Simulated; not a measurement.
# The substitutional impurity Ru_Si in SiO2 (P3_121) at charge +1, part 2 of 2

Wanted: the geometry of Ru_Si at charge +1 in SiO2 (P3_121), and the states that it brings. We take a cell of 72 host atoms with 1 Si taken out and 1 Ru put in.

Plane-wave PAW DFT, r2SCAN; relaxation and single points of a defect supercell at fixed charge in a uniform background.

So far: The structure; Geometry, r2SCAN.

**3. Levels and charges at this geometry**

Level of this step: plane-wave PAW DFT, r2SCAN; single point of a charged defect supercell on the structure relaxed with r2SCAN; PAW set soft_1.

The relaxed structure is kept and the sampling changed to a 2×2×2 shifted mesh. This run also reports how far each state near the gap is spread, and the spin density at the nuclei.

The sampling is now a 2×2×2 shifted mesh.

Contents of qp1_M1.point/input.yaml:

```yaml
crystal:
  checkpoint: "../qp1_M1.relax.run"
  host: checkpoint
total_charge: 1
basis:
  ecutwfc: 500
  xc_grid: 2
hamiltonian:
  xc: r2scan
  pseudopotentials: { kind: paw, paw: { folder: soft_1 } }
kpoints:
  mp_grid: { grid: [2, 2, 2], shift: [0.5, 0.5, 0.5] }
magnetization:
  spin_polarized: true
  initial_magnetization: 1
  spin_locking: { lock_magnetization: hard }
scf:
  occupations: { method: fermi_dirac, width: 0.01 }
  max_iter: 80
output:
  forces: true
  eigenvalues: true
  charged_corrections:
    epsilon: [2.49, 2.49, 2.52]
    static_epsilon: [4.64, 4.64, 4.86]
    defect_position: [0.265514, 0.265514, 0.5]
  eigenstates: { localisation: true }
  populations: true
  efg: {}
  band_densities: [{ bands: [v1, v1] }, { bands: [c1, c1] }]
  write_density: true
  write_potential: true
  volumetric_format: npy
  elf: true
checkpoint:
  read: "../qp1_M1.relax.run"
  write: "../qp1_M1.point.run"
  compress: false
  write_wavefunctions: false
  write_every: 100000
```

Started as:

```bash
$ dft run input.yaml --threads 4 --pin off --max-ram 15073MiB --backend cpu --events-out ev --progress --plain --runs-dir out
```

Numbers of over 12 decimals in the logs are rounded to 6 here.

The program printed:

```text
[...]
crystal.checkpoint: the structure is that of <dir>, a `relax` run, at its step 12: its result, under r2scan at a charge of 1 e; 72 atoms read, 1 with a starting moment; crystal.structure_sha256 for this input is
Ru: output.efg is read without spin–orbit coupling, which moves field gradients at and beside such atoms by some per cent and up to a factor of two; PAW files take it under magnetization.noncollinear and magnetization.spin_orbit
[...]
Crystal: 72 atoms, lattice volume = 908.797 Å³
Basis set: ecut = 500 eV, 23025 PW (Γ), exchange–correlation on 144×144×160 points (8 copies of the dense FFT grid, shifted against one another)
Bands: 270, of which v1, the nominal top of the filled ones, is band 198 counted from 1 (197 counted from 0)
Symmetry: 1 space group operations
[...]
k-points: 4 of 8 (time reversal used)
[...]
Stability of the state it starts from, as read at its close in the collinear treatment: not read, because the mixer in use, unlike msr1, does not test its closes by its own steps (another_mixer); its run was given moments
Starting moments: Σ|m| = 1 μB on 1 of 72 sites; this step starts from the density that it was given
[...]
SCF iter   6: F=-47969.520347 eV  HF=-47969.520347 eV  |F-HF|=1.75e-9  |Δ(HF+E_count)|=   1.99e-8  Δρ=1.37e-6 (↑8.66e-7 ↓1.37e-6)  dr2=2.69e-8  dr2_τ=3.44e-10  dr2_m=1.23e-9  M=1.000 μB ∫|m|=1.122 μB  ethr=1.31e-11  ⟨swp⟩=8.0  Hψ=11588  notcnv=0
SCF 1 converged in 6 iterations: F = -47969.520347 eV  dr2 = 2.69e-8
[...]
this state was not tested for a lower state beside it, because the mixer in use, unlike msr1, does not test its closes by its own steps (another_mixer; see scf.mixing.algorithm and scf.lower_state_search)
SCF converged after 6 iterations
Magnetization: 1.0000 μB (198.0000 up, 197.0000 down)
Absolute magnetization: 1.1265 μB (∫|ρ↑−ρ↓|, with the PAW one-centre terms)
[...]
Per-site moments (μB) at R_I (Å): [(-1.709193203210594e-6, 0.665579), (-6.80657155166292e-5, 0.658461), (3.68407220433592e-5, 0.664281), [... 69 left out ...]
Free energy (F): -47969.520347 eV
[...]
Internal energy: -47969.520347 eV  (E = F + TS)
E sigma→0 (E₀):  -47969.520347 eV
Fermi energy:    3.933304 (↑ 4.251582, ↓ 3.933304) eV
[...]
--- Forces (eV/Å), atoms counted from 1 ---
  atom   1  Si    -0.00106676    -0.00056889    -0.00145929
  atom   2  Si    -0.00511621     0.00178127    -0.00659237
  [... 1 atom left out ...]
  atom   4  O      0.00644462    -0.00465678     0.01204935
  [... 4 atoms left out ...]
  atom   9  O      0.00254874    -0.00368498     0.00004013
  atom  10  Ru    -0.00578590    -0.00453793    -0.00064507
  [... 1 atom left out ...]
  atom  12  Si     0.00047185     0.00190176    -0.00248395
  [... 1 atom left out ...]
  atom  14  O     -0.00027453    -0.00025542     0.00178053
  atom  15  O      0.00073614     0.00630317    -0.00384867
  atom  16  O      0.00394513    -0.00087016    -0.00423421
  [... 13 atoms left out ...]
  atom  30  Si    -0.00493574    -0.00149278     0.00341230
  [... 7 atoms left out ...]
  atom  38  Si    -0.00385695    -0.00021130    -0.00225400
  [... 34 atoms left out ...]
  max |Σ_I F_I| component: 1.61e-3 eV/Å
--- PAW observables at the nuclei: V_zz in 10²¹ V/m², potentials from the cell's mean, atoms counted from 1 ---
  [... 2 lines on atoms farther from the defect left out ...]
  atom   2  Si V_zz =    +2.160473   η = 0.4210   by run symmetry: allowed
            electrostatic potential = -1354.153440 V   contact ρ = 12845.721542 e/Å³   contact ρ_s (e/Å³): all electrons -0.008640, valence -0.008284
  [... 2 lines on atoms farther from the defect left out ...]
  atom   4  O  V_zz =   +10.642139   η = 0.5180   by run symmetry: allowed
[...]
atom   9  O  V_zz =   +12.568179   η = 0.3183   by run symmetry: allowed
[...]
atom  10  Ru V_zz =   -14.136158   η = 0.9368   by run symmetry: allowed
[...]
atom  12  Si V_zz =    +3.060625   η = 0.0887   by run symmetry: allowed
[...]
atom  14  O  V_zz =    +9.381044   η = 0.1337   by run symmetry: allowed
[...]
atom  15  O  V_zz =    +9.119041   η = 0.1132   by run symmetry: allowed
[...]
atom  16  O  V_zz =    +9.603082   η = 0.2557   by run symmetry: allowed
[...]
atom  30  Si V_zz =    +3.481712   η = 0.2943   by run symmetry: allowed
[...]
atom  38  Si V_zz =    +2.114335   η = 0.5261   by run symmetry: allowed
[...]
F Makov-Payne    = n/a  (the rows are of the electrons' constant alone; dft place-levels tells what screens the charge)
[...]
--- Band table (eV; the first three rows and the last of 8) ---
[...]
[... further k-points left out ...]
--- Löwdin populations: 72 sites ---
  site symbol       q [e]    m [muB]
     0     Si      2.1923     0.0000
     1     Si      2.2192     0.0000
  [... 1 atom left out ...]
     3      O      6.6348     0.0359
  [... 4 atoms left out ...]
     8      O      6.6302     0.1352
     9     Ru     14.2777     0.5866
  [... 1 atom left out ...]
    11     Si      2.2069     0.0023
  [... 1 atom left out ...]
    13      O      6.5999     0.1108
    14      O      6.7853     0.0000
    15      O      6.6093     0.0917
  [... 13 atoms left out ...]
    29     Si      2.2184     0.0009
  [... 7 atoms left out ...]
    37     Si      2.2121    -0.0003
  [... 34 atoms left out ...]
  spilling = 0.013050 (of n_electrons = 395.000000)
--- Band densities, each state counted as filled ---
  window                                       electrons  max residual (eV)  cut levels
  bands: [v1, v1]                    1.000000 + 1.000000             4.5e-4           0
  bands: [c1, c1]                    1.000000 + 1.000000             2.4e-4           0
```

Elapsed: 4.8 min, on 4 threads of Arm Neoverse V1, shared host; peak memory 6.3 GiB.

Under r2SCAN at a 2×2×2 shifted mesh the largest force component on this structure is 0.01 eV/Å.

States next to the filling edge at the first k-point, on the run's own zero (eigenstates.tsv). The participation number counts the atoms that a state is spread over, of 72; bands count from 0.

```
spin  band  energy (eV)  occupation  participation  largest share on  share
down   191        2.164        1.00           27.5               O23   0.08
down   192        2.182        1.00           25.0               O61   0.09
down   193        2.213        1.00           26.8                O5   0.08
down   194        2.238        1.00           32.0               O70   0.06
down   195        2.256        1.00           27.1               O63   0.08
down   196        3.582        1.00            2.9              Ru10   0.55
down   197        4.284        0.00            3.0              Ru10   0.55
down   198        5.377        0.00            3.0              Ru10   0.54
down   199        5.537        0.00            3.0              Ru10   0.54
down   200        5.754        0.00            2.8              Ru10   0.56
down   201        9.563        0.00           51.2              Ru10   0.04
  up   192        2.179        1.00           24.1               O61   0.09
  up   193        2.211        1.00           26.2                O5   0.08
  up   194        2.236        1.00           31.8               O70   0.06
  up   195        2.255        1.00           26.8               O63   0.08
  up   196        3.005        1.00            4.2              Ru10   0.43
  up   197        3.297        1.00            3.2              Ru10   0.52
  up   198        5.206        0.00            3.0              Ru10   0.53
  up   199        5.279        0.00            3.0              Ru10   0.54
  up   200        5.391        0.00            2.9              Ru10   0.55
  up   201        9.536        0.00           48.0              Ru10   0.05
  up   202       10.210        0.00           47.1               O14   0.05
```

Under r2SCAN at the first k-point of a 2×2×2 shifted mesh, the highest filled state is spin down, spread over 3 of 72 atoms, and the lowest empty one, 0.70 eV above it, is spin down, spread over 3 of 72 atoms.

Löwdin populations of the atoms near the centre, and their excess over far atoms of the same element, which can also hold differences between inequivalent host sites (the log counts sites from 0):

```
atom  distance from the centre (Å)  electrons  excess
Ru10                          0.16     14.278       -
  O9                          1.72      6.630  -0.156
  O4                          1.78      6.635  -0.152
 O16                          1.83      6.609  -0.177
 O14                          1.90      6.600  -0.186
Si38                          3.11      2.212   0.019
 Si2                          3.16      2.219   0.026
Si12                          3.19      2.207   0.014
```

The largest moments in the atoms' spheres: Ru10 0.43, O9 0.10, O14 0.09, O16 0.07, O4 0.03, O17 0.01 μB.

Contact couplings A = (2/3) μ0 ge μB gN μN ρs / (2S h), for each element's most abundant magnetic isotope:

```
atom  isotope  distance from the centre (Å)  contact spin density (e/Å³)  A (MHz)
Ru10    101Ru                          0.16                        -1.91     65.3
 O16      17O                          1.83                        0.238    -21.4
 O14      17O                          1.90                        0.172    -15.5
  O9      17O                          1.72                        0.163    -14.7
Si12     29Si                          3.19                       0.0812    -10.7
  O4      17O                          1.78                       0.0843     -7.6
Si38     29Si                          3.11                      -0.0452      6.0
Si30     29Si                          3.23                       0.0430     -5.7
 O17      17O                          3.92                       0.0155     -1.4
 Si2     29Si                          3.16                     -0.00864      1.1
```

Spin density in the ac plane at fractional y = 0.266, through the centre, with atoms of Si and O and Ru within 0.45 Å of it.

Ten even steps from '_' (-0.01 e/Å³) to '@' (0.32 e/Å³), each cell a mean:
```
________________________________________________________
________________________________________________________
________________________________________________________
________________________________________________________
________________________________________________________
________________________________________________________
________________________________________________________
________________________________________________________
________________________________________________________
________________________________________________________
____________..::==..____________________________________
____________##@@%%::____..______________________________
____________::::..____::**::____________________________
________________________::______________________________
________________________________________________________
________....____________________________________________
________________________________________________________
________________________________________________________
________________________________________________________
________________________________________________________
________________________________________________________
________________________________________________________
________________________________________________________
________________________________________________________
```
Columns run along a (9.8 Å), rows up along c (10.8 Å). Atoms in or near the plane, at fractional coordinates: Si at (0.27, 0.00), Si at (0.00, 0.32), O at (0.44, 0.46), Ru at (0.26, 0.51), Si at (0.00, 0.83), O at (0.43, 0.94), Si at (0.77, 0.00), Si at (0.50, 0.33), O at (0.93, 0.44), Si at (0.77, 0.50), Si at (0.50, 0.83), O at (0.93, 0.93).

Valence density in the ac plane at fractional y = 0.266, through the centre, with atoms of Si and O and Ru within 0.45 Å of it. It is the smooth field of the valence electrons, not physical close to the nuclei.

Ten steps, logarithmic in the rise over the least value, from '0' (0 e/Å³) to '9' (11 e/Å³), each cell a mean:
```
2112343224677521123332246765
3234665334688632345543346886
3246765323466532456643235665
2234553101233312345531112333
2222221000012222222210000122
4432100000012344311000000013
4431000000001344310000000012
3321000000001233210000000012
1110012210000011000011110000
0000134542100000000122211000
0000258885322100001222222111
1001379996456521001221134443
3111368985578742123332246786
4223455553578742245543246887
3235665321245532356653224565
2235665210122222345542112333
2233443100012223222210000122
4322110000002344321000000123
4321000000001343210000000013
2210000000001122100000000012
1100011211000000000011110000
0000012322100000000122211000
0000122222211000001222221110
1001122113444210001221123332
```
Columns run along a (9.8 Å), rows up along c (10.8 Å). Atoms in or near the plane, at fractional coordinates: Si at (0.27, 0.00), Si at (0.00, 0.32), O at (0.44, 0.46), Ru at (0.26, 0.51), Si at (0.00, 0.83), O at (0.43, 0.94), Si at (0.77, 0.00), Si at (0.50, 0.33), O at (0.93, 0.44), Si at (0.77, 0.50), Si at (0.50, 0.83), O at (0.93, 0.93).

Electrostatic potential energy in the ac plane at fractional y = 0.266, through the centre, with atoms of Si and O and Ru within 0.45 Å of it. With pseudopotentials it is smooth inside the atoms' cores, unlike the true potential.

Ten even steps from '0' (-33 eV) to '9' (10 eV), each cell a mean:
```
9999841212311699998413123137
7787434346200477875443362004
1254126888743212552278886332
2126569999984021266799999840
1027999999985110379999999851
3468999999987544789999999875
7789999999999878899999999998
9999999999999999999999999999
9999998888999999999999999999
9999875357899999999887789999
9998610003799999998631147999
9998500001655799998414305779
9998610002400179998512113004
7888753347610167885443363002
2366226889875312552268888533
2035226999985021166689999740
2037789999985110278999999730
2368999999998644689999999874
7889999999999888899999999988
9999999999999999999999999999
9999999999999999999999999999
9999987778999999999887789999
9999862114899999998631258999
9999831521678999998314216899
```
Columns run along a (9.8 Å; values clipped at the 3rd and 97th percentile), rows up along c (10.8 Å). Atoms in or near the plane, at fractional coordinates: Si at (0.27, 0.00), Si at (0.00, 0.32), O at (0.44, 0.46), Ru at (0.26, 0.51), Si at (0.00, 0.83), O at (0.43, 0.94), Si at (0.77, 0.00), Si at (0.50, 0.33), O at (0.93, 0.44), Si at (0.77, 0.50), Si at (0.50, 0.83), O at (0.93, 0.93).

**4. What came out**

* charge: +1
* total moment: 1.00 μB, locked in the input
* energy gained in the first finished relaxation of this state as set up: 8.43 eV, from the randomly displaced start
* largest displacement from the ideal sites: 0.35 Å
* neighbours of Ru10: O 1.79, O 1.80, O 1.83, O 1.85, Si 3.09, Si 3.15, Si 3.20 Å
* move of Ru10 off its site: 0.16 Å
* highest filled state at the first k-point: spin down, spread over 3 of 72 atoms
* lowest empty state at the first k-point: 0.70 eV above it, spin down, spread over 3 of 72 atoms
* largest moment in an atom's sphere: 0.43 μB on Ru10
* largest contact hyperfine coupling: 65 MHz (101Ru, Ru10)

**Reading.** At charge +1 the cell relaxes by 8.43 eV from its start (a figure that depends in part on that start) in its first finished relaxation; after the last one (r2SCAN) atoms stand up to 0.35 Å from the ideal sites; at the first k-point the highest filled state is spread over 3 of 72 atoms and the lowest empty one lies 0.70 eV above it. The energy fell by 8.426 eV from the randomly displaced start; against the sites as typed, O14 ends farthest off, by 0.35 Å, once the mean shift is taken out. Limits: r2SCAN makes the gap too small and tends to spread out bound carriers; spin–orbit coupling, which can matter with heavy atoms, is left out.

[Logs are printed without paths, hosts, clocks, repeated set-up lines and the standing remarks that a program may print on its own settings, such as how far it seeks lower states.]

[Hosts, paths, dates, database ids (printed as entryN), source tags and the programs' standing remarks are cut or masked in the printed files.]

[A defect's name tells the site on which it was built; relaxed atoms can leave that site.]

[For some hosts the program warned that the k-mesh of the response run may be too coarse for force constants and the static dielectric constant; such warnings are not shown here.]
